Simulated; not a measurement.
# Charge state 0 of S_O in KLaPdO3 (C2/m)

One charge state (0) of a substitutional impurity in KLaPdO3 (C2/m), run in a cell of 24 host atoms with 1 O taken out and 1 S put in.

Calculated with an electronic-structure code; plane-wave PAW DFT, PBEsol; relaxation and single points of a defect supercell.

## (1) The starting structure

The cell holds 24 atoms: 4 K, 4 La, 4 Pd, 11 O and 1 S. Its edges and angles: a = 7.905 Å, b = 6.948 Å, c = 7.438 Å, α = 104.9°, β = 90.0°, γ = 106.5°. It derives from KLaPdO3 (space group C2/m). Nearest the centre at fractional (0.424, 0.698, 0.714): S11 at 0.00 Å, Pd18 at 2.03 Å, La3 at 2.48 Å, La15 at 2.48 Å, K1 at 2.68 Å, O21 at 2.84 Å, O9 at 2.84 Å, K14 at 2.89 Å.

As a file:

```xyz
24
Lattice="0.0000 -7.9052 0.0000 -6.6615 1.9763 0.0014 1.9934 0.0000 -7.1662" Properties=species:S:1:pos:R:3 pbc="T T T"
K    -0.7647   -1.9763   -4.0540
K    -3.9034    0.0000   -3.1108
La   -2.8307    0.0000   -6.5633
La   -1.8374   -1.9763   -0.6015
Pd   -6.1233   -1.9763   -1.6207
Pd    1.4551    0.0000   -5.5441
O    -0.4964    0.0000   -6.1794
O    -4.1717   -1.9763   -0.9854
O     1.5085   -1.9763   -5.7749
O    -6.1766    0.0000   -1.3899
S    -3.2261   -1.9763   -5.1127
O    -1.4420    0.0000   -2.0521
K    -0.7647   -5.9289   -4.0540
K    -3.9034   -3.9526   -3.1108
La   -2.8307   -3.9526   -6.5633
La   -1.8374   -5.9289   -0.6015
Pd   -6.1233   -5.9289   -1.6207
Pd    1.4551   -3.9526   -5.5441
O    -0.4964   -3.9526   -6.1794
O    -4.1717   -5.9289   -0.9854
O     1.5085   -5.9289   -5.7749
O    -6.1766   -3.9526   -1.3899
O    -3.2261   -5.9289   -5.1127
O    -1.4420   -3.9526   -2.0521
```

The host's dielectric constants go in as inputs: principal values (4.29, 5.73, 7.29) for the electrons alone, principal values (9.93, 15.30, 18.48) with the ions, computed on the host (DFPT, PBEsol).

The cell's shortest repeat is 6.9 Å.

## (2) Relaxation, PBEsol

Each atom starts 0.03 Å or so off its site in a random direction. Forces are taken at one point at (¼, ¼, ¼).

q0.relax/input.yaml

```yaml
crystal:
  lattice:
    - [0.0, -3.95262212, 0.0]
    - [-6.66151954, 1.97631106, 0.00137365]
    - [1.99340476, 0.0, -7.16617241]
  atoms:
    - { symbol: K, position: [0.64204804, 0.28409607, 0.56576589] }
    - { symbol: K, position: [0.35795196, 0.71590393, 0.43423411] }
    - { symbol: La, position: [0.34952246, 0.69904492, 0.91600602] }
    - { symbol: La, position: [0.65047754, 0.30095508, 0.08399398] }
    - { symbol: Pd, position: [0.99346532, 0.98693064, 0.22634772] }
    - { symbol: Pd, position: [0.00653468, 0.01306936, 0.77365228] }
    - { symbol: O, position: [0.16628608, 0.33257216, 0.86236421] }
    - { symbol: O, position: [0.83371392, 0.66742784, 0.13763579] }
    - { symbol: O, position: [0.50734944, 0.01469888, 0.80586023] }
    - { symbol: O, position: [0.49265056, 0.98530112, 0.19413977] }
    - { symbol: O, position: [0.84891046, 0.69782092, 0.71358924] }
    - { symbol: O, position: [0.15108954, 0.30217908, 0.28641076] }
  supercell: [2, 1, 1]
  defects: [{ substitution: { at: 10, symbol: S } }]
basis:
  ecutwfc: 420
  xc_grid: 2
hamiltonian:
  xc: pbesol
  pseudopotentials: { kind: paw, paw: { folder: soft_1 }, xc_functional: pbe }
kpoints:
  mp_grid: { grid: [1, 1, 1], shift: [0.25, 0.25, 0.25] }
scf:
  occupations: { method: fixed }
  max_iter: 100
output:
  forces: true
  charged_corrections:
    epsilon: [[5.72, 0.0, 0.12], [0.0, 7.29, 0.0], [0.12, 0.0, 4.3]]
    static_epsilon: [[15.25, 0.0, -0.51], [0.0, 18.48, 0.0], [-0.51, 0.0, 9.98]]
relax:
  f_tol: 0.02
  max_steps: 80
  random_displacement: { amplitude: 0.03, seed: 2829 }
checkpoint:
  write: "../q0.relax.run"
  compress: false
  write_wavefunctions: true
  write_every: 100000
```

Run with:

```
$ dft run input.yaml --threads 4 --pin off --max-ram 15073MiB --backend cpu --events-out ev --progress --plain --runs-dir out
```

Numbers of over 12 decimals in the logs are rounded to 6 here.

What it wrote:

```text
[... repeated set-up lines and file paths are left out, and long positions are rounded to six places ...]
Engine: dft, aarch64-unknown-linux-gnu
Pseudopotentials: kind: paw
Pseudopotential: K, paw, valence charge 9, recommended cutoff 420 eV (normal), soft_1/K.paw
Pseudopotential: La, paw, valence charge 11, recommended cutoff 420 eV (normal), soft_1/La.paw
Pseudopotential: Pd, paw, valence charge 18, recommended cutoff 420 eV (normal), soft_1/Pd.paw
Pseudopotential: O, paw, valence charge 6, recommended cutoff 420 eV (normal), soft_1/O.paw
Pseudopotential: S, paw, valence charge 6, recommended cutoff 420 eV (normal), soft_1/S.paw
Functional definition: PBEsol
  exchange = pbesol_x
  correlation = pbesol_c
Crystal: 24 atoms, lattice volume = 377.356 Å³
Basis set: ecut = 420 eV, 7387 PW (Γ), exchange–correlation on 108×96×100 points (8 copies of the dense FFT grid, shifted against one another)
Bands: 136, of which v1, the nominal top of the filled ones, is band 112 counted from 1 (111 counted from 0)
Symmetry: 1 space group operations
k-points: 1
Non-local potential: K, projectors of the file, l = 0: 3, l = 1: 2, l = 2: 2
Non-local potential: La, projectors of the file, l = 0: 3, l = 1: 2, l = 2: 2, l = 3: 3
Non-local potential: Pd, projectors of the file, l = 0: 2, l = 1: 2, l = 2: 2, l = 3: 1
Non-local potential: O, projectors of the file, l = 0: 2, l = 1: 2, l = 2: 1
Non-local potential: S, projectors of the file, l = 0: 2, l = 1: 2, l = 2: 1
PAW form: soft (Blöchl's): semilocal exchange-correlation on the pseudo side does not see the compensation charge
PAW frozen core: K, regenerated for the run's functional, and the local potential with it (the file was generated under x = pbe(κ = 0.804, μ = 0.219515), c = pbe(β = 0.066725))
PAW frozen core: La, regenerated for the run's functional, and the local potential with it (the file was generated under x = pbe(κ = 0.804, μ = 0.219515), c = pbe(β = 0.066725))
PAW frozen core: Pd, regenerated for the run's functional, and the local potential with it (the file was generated under x = pbe(κ = 0.804, μ = 0.219515), c = pbe(β = 0.066725))
PAW frozen core: O, regenerated for the run's functional, and the local potential with it (the file was generated under x = pbe(κ = 0.804, μ = 0.219515), c = pbe(β = 0.066725))
PAW frozen core: S, regenerated for the run's functional, and the local potential with it (the file was generated under x = pbe(κ = 0.804, μ = 0.219515), c = pbe(β = 0.066725))
PAW one-centre angular grid: K, 110 points (default); XC on 64 Gauss nodes
PAW one-centre angular grid: La, 590 points (default); XC on 64 Gauss nodes
PAW one-centre angular grid: Pd, 590 points (default); XC on 64 Gauss nodes
PAW one-centre angular grid: O, 110 points (default); XC on 64 Gauss nodes
PAW one-centre angular grid: S, 110 points (default); XC on 64 Gauss nodes
Initial density: superposition of atomic densities (chi_scale 0.1, normalization cell, long waves kept (reshape's long-wave potential 0.14 eV rms))
Initial wavefunctions: pseudopotential atomic-orbital guess
Functional: x = pbesol(κ = 0.804, μ = 0.123457), c = pbesol(β = 0.046)
SCF iter   1: F=—  HF=-65492.795405 eV  |F-HF|=—  |Δ(HF+E_count)|=         —  Δρ=6.74e-1  dr2=3.54e3  ethr=3.10e-3  ⟨swp⟩=5.0  Hψ=448  notcnv=0  defer=18
preconditioner: auto → Resta (q_TF=auto, 2.501 Å⁻¹)  ε∞=7.7  [insulator: Δε(μ)=0.040 eV  Ē_g=9.763 eV  n_scr=94 (ndim 8)  ℏωp=25.4 eV  f_vac=0.000  ε∞_Penn≈7.7]
SCF iter   2: F=—  HF=-65727.764382 eV  |F-HF|=—  |Δ(HF+E_count)|=    2.35e2  Δρ=4.16e-1  dr2=1.19e3  ethr=3.10e-3  ⟨swp⟩=18.0  Hψ=1515  notcnv=0  defer=22
SCF iter   3: F=—  HF=-65508.227510 eV  |F-HF|=—  |Δ(HF+E_count)|=    2.20e2  Δρ=2.28e-1  dr2=3.01e2  ethr=3.10e-3  ⟨swp⟩=8.0  Hψ=397  notcnv=0  defer=22
SCF iter   4: F=—  HF=-65438.533892 eV  |F-HF|=—  |Δ(HF+E_count)|=    6.97e1  Δρ=1.14e-1  dr2=6.14e1  ethr=3.10e-3  ⟨swp⟩=5.0  Hψ=348  notcnv=0  defer=22
SCF iter   5: F=—  HF=-65422.059979 eV  |F-HF|=—  |Δ(HF+E_count)|=    1.65e1  Δρ=8.01e-2  dr2=3.91e1  ethr=3.10e-3  ⟨swp⟩=4.0  Hψ=277  notcnv=0  defer=22
SCF iter   6: F=—  HF=-65412.108439 eV  |F-HF|=—  |Δ(HF+E_count)|=    9.95e0  Δρ=4.33e-2  dr2=1.14e1  ethr=3.10e-3  ⟨swp⟩=4.0  Hψ=256  notcnv=0  defer=22
SCF iter   7: F=—  HF=-65411.188810 eV  |F-HF|=—  |Δ(HF+E_count)|=   9.20e-1  Δρ=3.11e-2  dr2=7.58e0  ethr=3.10e-3  ⟨swp⟩=2.0  Hψ=234  notcnv=0  defer=22
SCF iter   8: F=—  HF=-65409.589889 eV  |F-HF|=—  |Δ(HF+E_count)|=    1.60e0  Δρ=2.27e-2  dr2=3.79e0  ethr=3.10e-3  ⟨swp⟩=3.0  Hψ=132  notcnv=0  defer=20
SCF iter   9: F=—  HF=-65408.326074 eV  |F-HF|=—  |Δ(HF+E_count)|=    1.26e0  Δρ=7.97e-3  dr2=4.51e-1  ethr=1.69e-3  ⟨swp⟩=2.0  Hψ=250  notcnv=0  defer=22
SCF iter  10: F=—  HF=-65408.179824 eV  |F-HF|=—  |Δ(HF+E_count)|=   1.46e-1  Δρ=2.21e-3  dr2=3.08e-2  ethr=2.01e-4  ⟨swp⟩=4.0  Hψ=249  notcnv=0  defer=22
SCF iter  11: F=—  HF=-65408.179361 eV  |F-HF|=—  |Δ(HF+E_count)|=   4.63e-4  Δρ=2.52e-3  dr2=3.09e-2  ethr=1.38e-5  ⟨swp⟩=5.0  Hψ=260  notcnv=0  defer=22
SCF iter  12: F=—  HF=-65408.171881 eV  |F-HF|=—  |Δ(HF+E_count)|=   7.48e-3  Δρ=1.06e-3  dr2=5.43e-3  ethr=1.38e-5  ⟨swp⟩=4.0  Hψ=248  notcnv=0  defer=22
SCF iter  13: F=—  HF=-65408.170787 eV  |F-HF|=—  |Δ(HF+E_count)|=   1.09e-3  Δρ=2.61e-4  dr2=3.27e-4  ethr=2.43e-6  ⟨swp⟩=3.0  Hψ=245  notcnv=0  defer=22
SCF iter  14: F=—  HF=-65408.170805 eV  |F-HF|=—  |Δ(HF+E_count)|=   1.85e-5  Δρ=1.93e-4  dr2=1.52e-4  ethr=1.46e-7  ⟨swp⟩=3.0  Hψ=246  notcnv=0  defer=22
SCF iter  15: F=—  HF=-65408.170794 eV  |F-HF|=—  |Δ(HF+E_count)|=   1.08e-5  Δρ=1.03e-4  dr2=4.59e-5  ethr=6.77e-8  ⟨swp⟩=3.0  Hψ=242  notcnv=0  defer=22
SCF iter  16: F=-65408.170791 eV  HF=-65408.170791 eV  |F-HF|=1.96e-8  |Δ(HF+E_count)|=   3.69e-6  Δρ=2.47e-5  dr2=3.22e-6  ethr=4.46e-9  ⟨swp⟩=5.0  Hψ=666  notcnv=0
SCF 1 converged in 16 iterations: F = -65408.170791 eV  dr2 = 3.22e-6
  greatest PAW one-centre occupation: 0.999 electrons in one spin orbital (limit 2), on the Pd atom at site 17 (counted from 0), in its partial waves of l = 0
relax step   1: F+E_penalty+E_count = -65408.17079066 eV  Δ(F+E_penalty+E_count) = +0.000e0 eV  max|allowed force component| = 4.178e0 eV/Å  Δτ_max = 0.0000 Å  (16 SCF iters, dr2 threshold 1.00e-5 eV, accepted)
[... the SCF cycles and remarks between the steps are left out from here to the last step ...]
relax step   2: F+E_penalty+E_count = -65409.48429379 eV  Δ(F+E_penalty+E_count) = -1.314e0 eV  max|allowed force component| = 1.038e0 eV/Å  Δτ_max = 0.1950 Å  (8 SCF iters, dr2 threshold 1.00e-4 eV, accepted)
relax step   3: F+E_penalty+E_count = -65409.78849397 eV  Δ(F+E_penalty+E_count) = -3.042e-1 eV  max|allowed force component| = 3.716e-1 eV/Å  Δτ_max = 0.2000 Å  (8 SCF iters, dr2 threshold 6.73e-5 eV, accepted)
relax step   4: F+E_penalty+E_count = -65409.86800918 eV  Δ(F+E_penalty+E_count) = -7.952e-2 eV  max|allowed force component| = 2.144e-1 eV/Å  Δτ_max = 0.1145 Å  (8 SCF iters, dr2 threshold 8.63e-6 eV, accepted)
relax step   5: F+E_penalty+E_count = -65409.88196116 eV  Δ(F+E_penalty+E_count) = -1.395e-2 eV  max|allowed force component| = 1.008e-1 eV/Å  Δτ_max = 0.0350 Å  (7 SCF iters, dr2 threshold 5.89e-6 eV, accepted)
relax step   6: F+E_penalty+E_count = -65409.88367141 eV  Δ(F+E_penalty+E_count) = -1.710e-3 eV  max|allowed force component| = 2.114e-2 eV/Å  Δτ_max = 0.0120 Å  (6 SCF iters, dr2 threshold 2.24e-6 eV, accepted)
SCF iter   1: F=—  HF=-65409.883754 eV  |F-HF|=—  |Δ(HF+E_count)|=         —  Δρ=6.60e-4  dr2=1.01e-3  ethr=3.92e-6  ⟨swp⟩=4.0  Hψ=291  notcnv=0  defer=22
SCF iter   2: F=—  HF=-65409.883591 eV  |F-HF|=—  |Δ(HF+E_count)|=   1.63e-4  Δρ=3.40e-4  dr2=1.86e-4  ethr=4.49e-7  ⟨swp⟩=2.0  Hψ=202  notcnv=0  defer=22
SCF iter   3: F=—  HF=-65409.883560 eV  |F-HF|=—  |Δ(HF+E_count)|=   3.15e-5  Δρ=1.51e-4  dr2=5.80e-5  ethr=8.32e-8  ⟨swp⟩=2.0  Hψ=207  notcnv=0  defer=17
SCF iter   4: F=—  HF=-65409.883866 eV  |F-HF|=—  |Δ(HF+E_count)|=   3.07e-4  Δρ=3.06e-5  dr2=3.10e-6  ethr=2.59e-8  ⟨swp⟩=2.0  Hψ=190  notcnv=0  defer=17
SCF iter   5: F=—  HF=-65409.883867 eV  |F-HF|=—  |Δ(HF+E_count)|=   1.97e-7  Δρ=2.45e-5  dr2=2.05e-6  ethr=1.38e-9  ⟨swp⟩=2.0  Hψ=207  notcnv=0  defer=17
SCF iter   6: F=-65409.883866 eV  HF=-65409.883866 eV  |F-HF|=6.20e-9  |Δ(HF+E_count)|=   2.98e-7  Δρ=5.25e-6  dr2=9.58e-8  ethr=4.46e-11  ⟨swp⟩=3.0  Hψ=571  notcnv=0
SCF 7 converged in 6 iterations: F = -65409.883866 eV  dr2 = 9.58e-8
relax step   7: F+E_penalty+E_count = -65409.88386622 eV  Δ(F+E_penalty+E_count) = -1.948e-4 eV  max|allowed force component| = 1.214e-2 eV/Å  Δτ_max = 0.0062 Å  (6 SCF iters, accepted)
NSCF: frozen V_eff on 1 k-points
the band table was solved once a step of the walk had ended and its energy, with any forces and stress, was formed, with the checks that follow a solve (672 applications of the Hamiltonian). They found nothing against the state; [...]
SCF converged after 6 iterations
Free energy (F): -65409.883866 eV
Harris-Foulkes:  -65409.883866 eV  (|F-HF|=6.20e-9)
Internal energy: -65409.883866 eV  (E = F + TS)
E sigma→0 (E₀):  -65409.883866 eV
Fermi energy:    10.166768 eV
--- Per-component energies (eV) ---
  E_band       = -1412.656015
  E_kinetic    = 5525.526586
  E_local      = -20272.261268  (includes V_loc(G=0)·N_el)
  E_nonlocal   = 2517.017354
  E_hartree    = 8223.945901
  E_xc         = -2530.071424
  E_vxc        = -3029.952913  (∫ρ·V_xc dr)
  E_paw        = -41658.497501  (= ΣΔE_a)
  E_vpaw       = -2600.883038  (= ΣTr[D̂ρ^β])
  E_aug_tail   = 0.009354  (compensation charges beyond the density's cutoff)
  E_ewald      = -17218.320772
  E_core_change = 2.767903  (= ΣΔE_core)
  E_smearing   = -0.000000  (= −TS)
  E_closure    = -0.000000  (closes the sum)
  Σ components = -65409.883866   (vs F -65409.883866, Δ=0.00e0)
--- Forces (eV/Å), atoms counted from 1 ---
  atom   1  K      0.00099173     0.00027062     0.00113077
  atom   2  K     -0.00176929     0.00014141    -0.00005924
  atom   3  La    -0.00116195    -0.00065245    -0.00162520
  atom   4  La    -0.00079967     0.00037173     0.00353489
  atom   5  Pd    -0.01214839    -0.00027864     0.00159072
  atom   6  Pd     0.00371920     0.00207711    -0.00057302
  atom   7  O      0.00325687    -0.00278226     0.00052233
  atom   8  O     -0.00442057     0.00345181    -0.00432277
  atom   9  O     -0.00123674     0.00208321    -0.00602044
  atom  10  O      0.00661638    -0.00270109    -0.00130887
  atom  11  S     -0.00243407    -0.00339415     0.00166602
  atom  12  O      0.00286886    -0.00084046     0.00125243
  atom  13  K      0.00295771    -0.00120287     0.00098554
  atom  14  K     -0.00035921     0.00281837     0.00050282
  atom  15  La    -0.00396087     0.00109752    -0.00585277
  atom  16  La     0.00076698     0.00120234     0.00365232
  atom  17  Pd    -0.00892099     0.00132417     0.00288162
  atom  18  Pd     0.00590383     0.00542165     0.00044700
  atom  19  O     -0.00249363    -0.00680302     0.00668744
  atom  20  O      0.00000365     0.00170221    -0.00159114
  atom  21  O     -0.00347408    -0.00042198    -0.00374750
  atom  22  O      0.00981423    -0.00587866     0.00070840
  atom  23  O      0.00181654     0.00419485     0.00071162
  atom  24  O      0.00435106    -0.00125712    -0.00120702
  max |Σ_I F_I| component: 1.12e-4 eV/Å
--- Band table (eV) ---
  k-point 0: bands = ["-74.3459", "-74.2375", "-74.1710", "-74.1427", [... 128 left out ...] "14.6153", "14.6400", "14.6585", "14.6792"]
--- Relaxed structure (7 steps of the walk, 7 accepted, 0 SCFs on fresh bases) ---
  F+E_penalty+E_count = -65409.88386622 eV   max|allowed force component| = 1.214e-2 eV/Å
  atoms:
    - { symbol: K, position: [0.305576, 0.239844, 0.560598] }
    - { symbol: K, position: [0.148171, 0.711018, 0.417914] }
    - { symbol: La, position: [0.167721, 0.702086, 0.927030] }
    - { symbol: La, position: [0.331036, 0.313729, 0.099499] }
    - { symbol: Pd, position: [0.497951, 0.989782, 0.228641] }
    - { symbol: Pd, position: [0.006449, 0.018578, 0.780468] }
    - { symbol: O, position: [0.079419, 0.336237, 0.872847] }
    - { symbol: O, position: [0.418747, 0.672696, 0.128208] }
    - { symbol: O, position: [0.257621, 0.025785, 0.824741] }
    - { symbol: O, position: [0.247042, 0.991085, 0.201887] }
    - { symbol: S, position: [0.416134, 0.672663, 0.647444] }
    - { symbol: O, position: [0.070257, 0.303352, 0.290968] }
    - { symbol: K, position: [0.820516, 0.288780, 0.569347] }
    - { symbol: K, position: [0.712981, 0.722430, 0.425677] }
    - { symbol: La, position: [0.684604, 0.699973, 0.921986] }
    - { symbol: La, position: [0.821975, 0.297787, 0.084099] }
    - { symbol: Pd, position: [0.996627, 0.992464, 0.227245] }
    - { symbol: Pd, position: [0.504848, 0.022586, 0.770821] }
    - { symbol: O, position: [0.587399, 0.342316, 0.883569] }
    - { symbol: O, position: [0.917587, 0.669985, 0.136056] }
    - { symbol: O, position: [0.754320, 0.014075, 0.806316] }
    - { symbol: O, position: [0.745653, 0.985483, 0.195239] }
    - { symbol: O, position: [0.930284, 0.702246, 0.716883] }
    - { symbol: O, position: [0.578800, 0.303861, 0.294925] }
```

It took 24 s on 4 threads of Arm Neoverse V1, shared host; peak memory 0.68 GiB.

The steps of the relaxation:

```
step  energy less that of the first step (eV)  largest force component (eV/Å)
   1                                   0.0000                          4.1782
   2                                  -1.3135                          1.0380
   3                                  -1.6177                          0.3716
   4                                  -1.6972                          0.2144
   5                                  -1.7112                          0.1008
   6                                  -1.7129                          0.0211
   7                                  -1.7131                          0.0121
```

The atoms that moved most (Å, from the sites as typed, ahead of the random displacement, the mean shift of all atoms taken out):

```
atom      dx      dy      dz  length
 S11   0.040   0.015   0.478   0.480
  K1   0.289   0.034   0.041   0.293
 K14  -0.056  -0.257   0.065   0.271
  K2   0.004   0.233   0.121   0.262
 O19  -0.018  -0.015  -0.148   0.150
  O9  -0.032  -0.010  -0.132   0.136
 La4  -0.050  -0.022  -0.107   0.120
 La3   0.006   0.061  -0.075   0.097
```

The relaxed structure:

```xyz
24
Lattice="0.0000 -7.9052 0.0000 -6.6615 1.9763 0.0014 1.9934 0.0000 -7.1662" Properties=species:S:1:pos:R:3 pbc="T T T"
K    -0.4802   -1.9416   -4.0170
K    -3.9034    0.2339   -2.9939
La   -2.8290    0.0617   -6.6423
La   -1.8916   -1.9969   -0.7126
Pd   -6.1377   -1.9803   -1.6371
Pd    1.4320   -0.0143   -5.5929
O    -0.4999    0.0367   -6.2545
O    -4.2256   -1.9808   -0.9178
O     1.4723   -1.9856   -5.9102
O    -6.1997    0.0058   -1.4454
S    -3.1903   -1.9602   -4.6388
O    -1.4408    0.0441   -2.0847
K    -0.7888   -5.9157   -4.0796
K    -3.9639   -4.2085   -3.0495
La   -2.8250   -4.0286   -6.6061
La   -1.8161   -5.9094   -0.6023
Pd   -6.1583   -5.9172   -1.6271
Pd    1.3861   -3.9463   -5.5238
O    -0.5190   -3.9670   -6.3313
O    -4.1919   -5.9296   -0.9741
O     1.5136   -5.9353   -5.7782
O    -6.1756   -3.9469   -1.3978
O    -3.2490   -5.9663   -5.1363
O    -1.4363   -3.9750   -2.1131
```

The largest force component ends at 0.0121 eV/Å, within the tolerance of 0.02 eV/Å. The energy fell by 1.71 eV, counted from the randomly displaced start.

Neighbours of S11 at the end:

```
atom  distance (Å)
Pd18         2.265
  K1         2.781
  K2         2.833
 K14         2.860
 La3         2.869
La15         2.878
 O21         3.020
  O9         3.068
```

(Part 1 of 2 ends here.)

[Logs are printed without paths, hosts, clocks, repeated set-up lines and the standing remarks that a program may print on its own settings, such as how far it seeks lower states.]

[Hosts, paths, dates, database ids (printed as entryN), source tags and the programs' standing remarks are cut or masked in the printed files.]

[A defect's name tells the site on which it was built; relaxed atoms can leave that site.]

[For some hosts the program warned that the k-mesh of the response run may be too coarse for force constants and the static dielectric constant; such warnings are not shown here.]
